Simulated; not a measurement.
# From HSE06 to G0W0: Sr2TaGaO6 (I4/m)

Aim: the quasiparticle gap of Sr2TaGaO6 (I4/m), starting from HSE06.

Calculated with the unnamed code; HSE06, then G0W0 on it, plane waves, PAW.

## Step 1: The starting structure

Symmetry: I4/m, No. 87, tetragonal system. The conventional cell has a = 5.575 Å, b = 5.575 Å, c = 7.895 Å, α = 90.00°, β = 90.00°, γ = 90.00°. Nearest to Sr lie 12 O at 2.70 to 2.89 Å. Nearest to Ta lie 6 O at 1.97 to 1.98 Å. Nearest to Ga lie 6 O at 1.97 to 1.98 Å. Nearest to O lie 1 Ga at 1.97 Å and 1 Ta at 1.97 Å and 4 Sr at 2.79 Å. Nearest to O lie 1 Ga at 1.98 Å and 1 Ta at 1.98 Å and 4 Sr at 2.70 to 2.89 Å. Farther neighbours and most contacts between anions are not listed.

The cell and positions come from the Crystallography Open Database and are kept as given unless a step says otherwise. Spin-orbit coupling is left out unless a step names it.

The logs state that the PAW files were generated under PBE.

## Step 2: The starting point: HSE06

HSE06 mixes in a quarter of exact exchange at short range.

This step: DFT, HSE06, plane waves, PAW; PAW set soft_1.

Input file input.yaml:

```yaml
crystal:
  lattice:
    - [-2.787695, 2.787695, 3.94745]
    - [2.787695, -2.787695, 3.94745]
    - [2.787695, 2.787695, -3.94745]
  atoms:
    - { symbol: Sr, position: [0.75, 0.25, 0.5] }
    - { symbol: Sr, position: [0.25, 0.75, 0.5] }
    - { symbol: Ta, position: [0.5, 0.5, 0.0] }
    - { symbol: Ga, position: [0.0, 0.0, 0.0] }
    - { symbol: O, position: [0.2499, 0.2499, 0.0] }
    - { symbol: O, position: [0.7501, 0.7501, 0.0] }
    - { symbol: O, position: [0.2327, 0.2671, 0.4998] }
    - { symbol: O, position: [0.2671, 0.7673, 0.0344] }
    - { symbol: O, position: [0.7673, 0.7329, 0.5002] }
    - { symbol: O, position: [0.7329, 0.2327, 0.9656] }
kpoints:
  mp_grid: { grid: [4, 4, 4] }
  band_path:
    path:
      - [0.0, 0.0, 0.0]
      - [0.0, 0.0, 0.5]
      - [0.25, 0.25, 0.25]
      - [0.0, 0.5, 0.0]
      - [0.5, 0.5, -0.5]
      - [0.37468013, 0.62531987, -0.37468013]
      - [-0.37468013, 0.37468013, 0.37468013]
      - [-0.24936026, 0.24936026, 0.5]
    npoints: 1
hamiltonian:
  xc: hse06
  pseudopotentials: { kind: paw, paw: { folder: soft_1 } }
scf:
  occupations: { method: fixed }
  n_extra_bands: 7
output:
  eigenvalues: true
```

The run is started by

```
dft run input.yaml --threads 2 --pin off --max-ram 92160MiB --backend cuda --events-out ev --progress --plain --runs-dir out --devices 1 --max-vram 13GiB
```

Numbers of over 12 decimals in the logs are rounded to 6 here.

Log:

```text
scf.n_extra_bands = 7 over 41 filled bands (N_el = 82.0): the run solves 48 bands
GPUs: using 1 of 1 available (devices: 1).
Engine: dft, x86_64-unknown-linux-gnu
Pseudopotentials: kind: paw
Pseudopotential: Sr, paw, valence charge 10, recommended cutoff 420 eV (normal), soft_1/Sr.paw
Pseudopotential: Ta, paw, valence charge 13, recommended cutoff 420 eV (normal), soft_1/Ta.paw
Pseudopotential: Ga, paw, valence charge 13, recommended cutoff 420 eV (normal), soft_1/Ga.paw
Pseudopotential: O, paw, valence charge 6, recommended cutoff 420 eV (normal), soft_1/O.paw
Functional definition: HSE06
  parameter a = 0.25
  parameter omega = 0.11/bohr
  exchange = pbe_x - a*pbe_x_sr(omega) + a*exact_x_sr(omega)
  correlation = pbe_c
davidson cushion auto → on  (no smearing: the cushion is to keep the highest requested band from converging to the state above it; pin scf.eigensolver.cushion to override)
device memory: the entry about to start is reckoned to put 1.8 GiB on a device that reports 51.7 GiB free (of which the cap on the GPU budget leaves the run 13.0 GiB)
GPU FFT provider: cuFFT
GPU libraries: cuBLAS 13.8.2, cuFFT 12.4.0, cuSOLVER 12.3.4
Crystal: 10 atoms, lattice volume = 122.706 Å³
Basis set: ecut = 420 eV, 2421 PW (Γ)
Bands: 48, of which v1, the nominal top of the filled ones, is band 41 counted from 1 (40 counted from 0)
Symmetry: 8 space group operations
Space group: I4/m (ITA 87), of the structure as read, at distance tolerance 5.0e-5 Å
k-points: 14 of 64
Non-local potential: Sr, projectors of the file, l = 0: 3, l = 1: 2, l = 2: 2
Non-local potential: Ta, projectors of the file, l = 0: 3, l = 1: 2, l = 2: 2, l = 3: 1
Non-local potential: Ga, projectors of the file, l = 0: 2, l = 1: 2, l = 2: 3, l = 3: 1
Non-local potential: O, projectors of the file, l = 0: 2, l = 1: 2, l = 2: 1
PAW form: soft (Blöchl's): semilocal exchange-correlation on the pseudo side does not see the compensation charge
PAW frozen core: Sr, regenerated for the run's functional, and the local potential with it (the file was generated under x = pbe(κ = 0.804, μ = 0.219515), c = pbe(β = 0.066725))
PAW frozen core: Ta, regenerated for the run's functional, and the local potential with it (the file was generated under x = pbe(κ = 0.804, μ = 0.219515), c = pbe(β = 0.066725))
PAW frozen core: Ga, regenerated for the run's functional, and the local potential with it (the file was generated under x = pbe(κ = 0.804, μ = 0.219515), c = pbe(β = 0.066725))
PAW frozen core: O, regenerated for the run's functional, and the local potential with it (the file was generated under x = pbe(κ = 0.804, μ = 0.219515), c = pbe(β = 0.066725))
PAW one-centre angular grid: Sr, 110 points (default); XC on 64 Gauss nodes
PAW one-centre angular grid: Ta, 590 points (default); XC on 64 Gauss nodes
PAW one-centre angular grid: Ga, 590 points (default); XC on 64 Gauss nodes
PAW one-centre angular grid: O, 110 points (default); XC on 96 Gauss nodes
Initial density: superposition of atomic densities (chi_scale 0.1, normalization cell, long waves kept (reshape's long-wave potential 0.00 eV rms))
Initial wavefunctions: pseudopotential atomic-orbital guess
GPU buffer pool allocated for 64000 grid points (all kernels)
GPU transforms: local potential and band sums: pruned to the plane-wave sphere, on 40×40×40
Functional: x = pbe(κ = 0.804, μ = 0.219515), c = pbe(β = 0.066725), warm-up for x = pbe(κ = 0.804, μ = 0.219515) + 0.25 (exact − pbe) at short range (hse, ω = 0.207870 Å⁻¹), c = pbe(β = 0.066725); HSE06 as pw.x's `hse` composes it (authors' and Libxc's form: `xc: wpbeh`)
SCF iter   1: F=—  HF=-24222.508944 eV  |F-HF|=—  |Δ(HF+E_count)|=         —  Δρ=6.54e-2  dr2=3.55e0  ethr=1.00e-1  ⟨swp⟩=6.7  Hψ=2097  notcnv=0
preconditioner: auto → none  [insulator: Δε(μ)=4.257 eV  Ē_g=14.615 eV  n_scr=26 (ndim 8)  ℏωp=28.0 eV  f_vac=0.000]
SCF iter   2: F=—  HF=-24221.946056 eV  |F-HF|=—  |Δ(HF+E_count)|=   5.63e-1  Δρ=2.74e-2  dr2=4.72e-1  ethr=4.32e-3  ⟨swp⟩=5.6  Hψ=2023  notcnv=0  defer=9
SCF iter   3: F=—  HF=-24222.043459 eV  |F-HF|=—  |Δ(HF+E_count)|=   9.74e-2  Δρ=1.02e-2  dr2=1.95e-1  ethr=5.75e-4  ⟨swp⟩=4.9  Hψ=1946  notcnv=0  defer=2
SCF iter   4: F=—  HF=-24222.014507 eV  |F-HF|=—  |Δ(HF+E_count)|=   2.90e-2  Δρ=5.90e-3  dr2=3.85e-2  ethr=2.37e-4  ⟨swp⟩=4.5  Hψ=1837  notcnv=0  defer=2
iter 5 solved again at ethr=2.63e-6 eV; its pass at ethr=4.69e-5 eV (dr2=2.16e-3 eV) is discarded
SCF iter   5: F=—  HF=-24222.010590 eV  |F-HF|=—  |Δ(HF+E_count)|=   3.92e-3  Δρ=1.46e-3  dr2=1.98e-3  ethr=2.63e-6  ⟨swp⟩=3.9  Hψ=3342  notcnv=0  defer=4
SCF iter   6: F=-24222.010814 eV  HF=-24222.010860 eV  |F-HF|=4.63e-5  |Δ(HF+E_count)|=   2.70e-4  Δρ=5.13e-4  dr2=2.13e-4  ethr=2.42e-6  ⟨swp⟩=4.7  Hψ=1852  notcnv=0  defer=1
SCF 1 stopped early in 6 iterations: F = -24222.010814 eV  dr2 = 2.13e-4
  greatest PAW one-centre occupation: 0.999 electrons in one spin orbital (limit 2), on the Ta atom at site 2 (counted from 0), in its partial waves of l = 0
device memory: the entry about to start is reckoned to put 2.4 GiB on a device that reports 55.4 GiB free (of which the cap on the GPU budget leaves the run 13.0 GiB)
GPU FFT provider: cuFFT
GPU libraries: cuBLAS 13.8.2, cuFFT 12.4.0, cuSOLVER 12.3.4
Initial density: handed on by an earlier stage of this run
Initial wavefunctions: those handed on with the density
GPU buffer pool allocated for 64000 grid points (all kernels)
GPU transforms: local potential and band sums: pruned to the plane-wave sphere, on 40×40×40
Functional: x = pbe(κ = 0.804, μ = 0.219515) + 0.25 (exact − pbe) at short range (hse, ω = 0.207870 Å⁻¹), c = pbe(β = 0.066725); HSE06 as pw.x's `hse` composes it (authors' and Libxc's form: `xc: wpbeh`)
Exchange kernel: α = 0.2500, screened, ω = 0.2079 Å⁻¹, Wigner–Seitz truncation, v(0) = 1046.1215 eV·Å³, q-mesh 4×4×4, nearest image of the exchange supercell L = 22.30 Å, pair-density grid 24×24×24, without the augmentation charges, whose exchange is taken in its separable form by FFT convolution over the k-point mesh (sized by the pseudopotential files, 32×32×30 at the most), smooth part of the exact exchange by density-matrix convolution in up to 4.24 GiB of GPU memory as planned if the GPU has room (build and FFT work areas not counted)
Frozen-core exchange: fock
SCF iter   1: F=—  HF=-24227.440109 eV  |F-HF|=—  |Δ(HF+E_count)|=         —  Δρ=1.25e-2  dr2=2.15e-1  ethr=2.60e-6  ⟨swp⟩=7.2  Hψ=3727  notcnv=0
preconditioner: auto → none  [insulator: Δε(μ)=5.913 eV  Ē_g=16.993 eV  n_scr=26 (ndim 8)  ℏωp=28.0 eV  f_vac=0.000]
SCF iter   2: F=—  HF=-24227.383223 eV  |F-HF|=—  |Δ(HF+E_count)|=   5.69e-2  Δρ=6.66e-3  dr2=5.99e-2  ethr=2.60e-6  ⟨swp⟩=5.9  Hψ=2949  notcnv=0
SCF iter   3: F=—  HF=-24227.370249 eV  |F-HF|=—  |Δ(HF+E_count)|=   1.30e-2  Δρ=1.84e-3  dr2=5.98e-3  ethr=2.60e-6  ⟨swp⟩=4.7  Hψ=2475  notcnv=0
SCF iter   4: F=—  HF=-24227.407954 eV  |F-HF|=—  |Δ(HF+E_count)|=   3.77e-2  Δρ=1.78e-3  dr2=3.23e-3  ethr=2.15e-6  ⟨swp⟩=4.8  Hψ=2433  notcnv=0
SCF iter   5: F=—  HF=-24227.406921 eV  |F-HF|=—  |Δ(HF+E_count)|=   1.03e-3  Δρ=5.30e-4  dr2=3.27e-4  ethr=2.15e-6  ⟨swp⟩=3.6  Hψ=1921  notcnv=0
SCF iter   6: F=—  HF=-24227.406857 eV  |F-HF|=—  |Δ(HF+E_count)|=   6.44e-5  Δρ=1.63e-4  dr2=9.02e-5  ethr=2.72e-7  ⟨swp⟩=3.6  Hψ=1880  notcnv=0
SCF iter   7: F=—  HF=-24227.407455 eV  |F-HF|=—  |Δ(HF+E_count)|=   5.98e-4  Δρ=2.59e-4  dr2=7.22e-5  ethr=2.75e-8  ⟨swp⟩=5.4  Hψ=2442  notcnv=0
SCF iter   8: F=-24227.407432 eV  HF=-24227.407433 eV  |F-HF|=6.30e-7  |Δ(HF+E_count)|=   2.17e-5  Δρ=2.97e-5  dr2=2.44e-6  ethr=2.75e-8  ⟨swp⟩=4.0  Hψ=2061  notcnv=0
SCF 2 stopped early in 8 iterations: F = -24227.407432 eV  dr2 = 2.44e-6
  greatest PAW one-centre occupation: 1.001 electrons in one spin orbital (limit 2), on the Ta atom at site 2 (counted from 0), in its partial waves of l = 0
hybrid outer 1: dexx = +4.197e-2 eV, tail = 1.24e-4 eV
GPU FFT provider: cuFFT
GPU libraries: cuBLAS 13.8.2, cuFFT 12.4.0, cuSOLVER 12.3.4
GPU buffer pool allocated for 64000 grid points (all kernels)
GPU transforms: local potential and band sums: pruned to the plane-wave sphere, on 40×40×40
Exchange kernel: α = 0.2500, screened, ω = 0.2079 Å⁻¹, Wigner–Seitz truncation, v(0) = 1046.1215 eV·Å³, q-mesh 4×4×4, nearest image of the exchange supercell L = 22.30 Å, pair-density grid 24×24×24, without the augmentation charges, whose exchange is taken in its separable form by FFT convolution over the k-point mesh (sized by the pseudopotential files, 32×32×30 at the most), smooth part of the exact exchange by density-matrix convolution in up to 4.24 GiB of GPU memory as planned if the GPU has room (build and FFT work areas not counted)
Frozen-core exchange: fock
SCF iter   1: F=—  HF=-24227.406682 eV  |F-HF|=—  |Δ(HF+E_count)|=         —  Δρ=5.74e-5  dr2=2.67e-6  ethr=7.53e-7  ⟨swp⟩=4.7  Hψ=1678  notcnv=0
preconditioner: auto → none  [insulator: Δε(μ)=5.645 eV  Ē_g=16.841 eV  n_scr=26 (ndim 8)  ℏωp=28.0 eV  f_vac=0.001]
SCF iter   2: F=—  HF=-24227.406685 eV  |F-HF|=—  |Δ(HF+E_count)|=   3.33e-6  Δρ=2.63e-5  dr2=4.57e-7  ethr=2.86e-9  ⟨swp⟩=5.3  Hψ=2494  notcnv=0
iter 3 solved again at ethr=4.58e-11 eV; its pass at ethr=4.97e-10 eV (dr2=3.76e-8 eV) is discarded
SCF iter   3: F=-24227.406685 eV  HF=-24227.406685 eV  |F-HF|=7.35e-10  |Δ(HF+E_count)|=   1.01e-7  Δρ=1.09e-5  dr2=4.86e-8  ethr=4.58e-11  ⟨swp⟩=2.7  Hψ=3170  notcnv=0
SCF 3 converged in 3 iterations: F = -24227.406685 eV  dr2 = 4.86e-8
hybrid outer 2: dexx = +2.441e-6 eV, tail = 1.93e-7 eV, Δε = 2.22e-3 eV (about 9.86e-5 eV left of the loop's levels)
device memory: the entry about to start is reckoned to put 1.0 GiB on a device that reports 48.2 GiB free (of which the cap on the GPU budget leaves the run 13.0 GiB)
NSCF: frozen V_eff on 8 k-points
hybrid SCF converged: 2 outer / 11 inner (+6 warm-up), last move |dexx| = 2.44e-6 eV, tail = 1.93e-7 eV
Stability not checked: this state was not tested for a lower state beside it, because the functional holds exact exchange (a hybrid, or Hartree-Fock), whose exchange loop this test does not read (fock_operator; see scf.lower_state_search)
Free energy (F): -24227.406684 eV
Frozen-core exchange: fock
Harris-Foulkes:  -24227.406684 eV  (|F-HF|=7.35e-10)
Internal energy: -24227.406684 eV  (E = F + TS)
E sigma→0 (E₀):  -24227.406684 eV
Fermi energy:    8.908865 eV
--- Per-component energies (eV) ---
  E_band       = -400.590957
  E_kinetic    = 1989.075526
  E_local      = -5118.404707  (includes V_loc(G=0)·N_el)
  E_nonlocal   = 680.335191
  E_hartree    = 2126.882926
  E_xc         = -931.532577
  E_vxc        = -917.249116  (∫ρ·V_xc dr)
  E_exx        = -249.174252  (= α·E_x^exact, valence–valence)
  E_paw        = -16660.226517  (= ΣΔE_a)
  E_vpaw       = -789.768092  (= ΣTr[D̂ρ^β])
  E_aug_tail   = 0.004570  (compensation charges beyond the density's cutoff)
  E_ewald      = -6060.221522
  E_core_change = -4.145322  (= ΣΔE_core)
  E_smearing   = -0.000000  (= −TS)
  E_closure    = 0.000000  (closes the sum)
  Σ components = -24227.406684   (vs F -24227.406684, Δ=0.00e0)
--- Band table (eV; the first three rows and the last of 14) ---
  k-point 0: bands = [... 37 lower, 8.3235, 8.8279, 8.9089, 8.9089, 14.5539, 14.5539, 14.5852, 15.8697, ... 3 higher]
  k-point 1: bands = [... 37 lower, 7.9961, 8.3330, 8.3455, 8.8800, 14.6508, 15.1737, 15.1902, 16.7745, ... 3 higher]
  k-point 2: bands = [... 37 lower, 7.3738, 7.9192, 7.9243, 8.8461, 14.7659, 15.4943, 15.8315, 16.2750, ... 3 higher]
  k-point 13: bands = [... 37 lower, 7.2880, 7.9585, 7.9585, 8.8188, 14.7804, 15.8407, 15.8407, 15.9664, ... 3 higher]
```

Elapsed: 38 s, on 1 × NVIDIA H100 80GB HBM3 (shared by 6 runs) with 2 threads of AMD EPYC 7R13 (Zen 3), shared host; peak memory 1.4 GiB; 51 s of CPU time.

Numbers from this step:

```
gap                     : 5.645 eV
valence top at          : Γ
conduction bottom at    : Γ
least direct gap        : 5.645 eV
exact-exchange fraction : 0.25
```

Over mesh and listed points the gap is 5.645 eV, direct, at k = Γ.

(Part 1 of 2 ends here.)

[Paths, hosts, dates, memory and timing lines, banners, echoed tables and standing remarks are left out of the program output.]

[Logs are printed without paths, hosts, clocks, repeated set-up lines and the standing remarks that a program may print on its own settings, such as how far it seeks lower states.]

[Runs of the session that timed out or met a known fault of the program may be left out.]

[Cells called generated may have been cut or substituted from an entry of the Crystallography Open Database or the Materials Project.]

[Hosts, paths, dates, database ids (printed as entryN), source tags and the programs' standing remarks are cut or masked in the printed files.]

[Where an RPA ε∞ is given, it is that of the G0W0 mesh and is not shown converged in it. Names of k-points follow the symmetry that the program found, which can be lower than the space group named. Band edges on a path are those of the sampled points; other points can move an edge, and change direct to indirect where valleys lie close.]

[Hybrid gaps are those of their k-mesh and are not shown converged in it.]
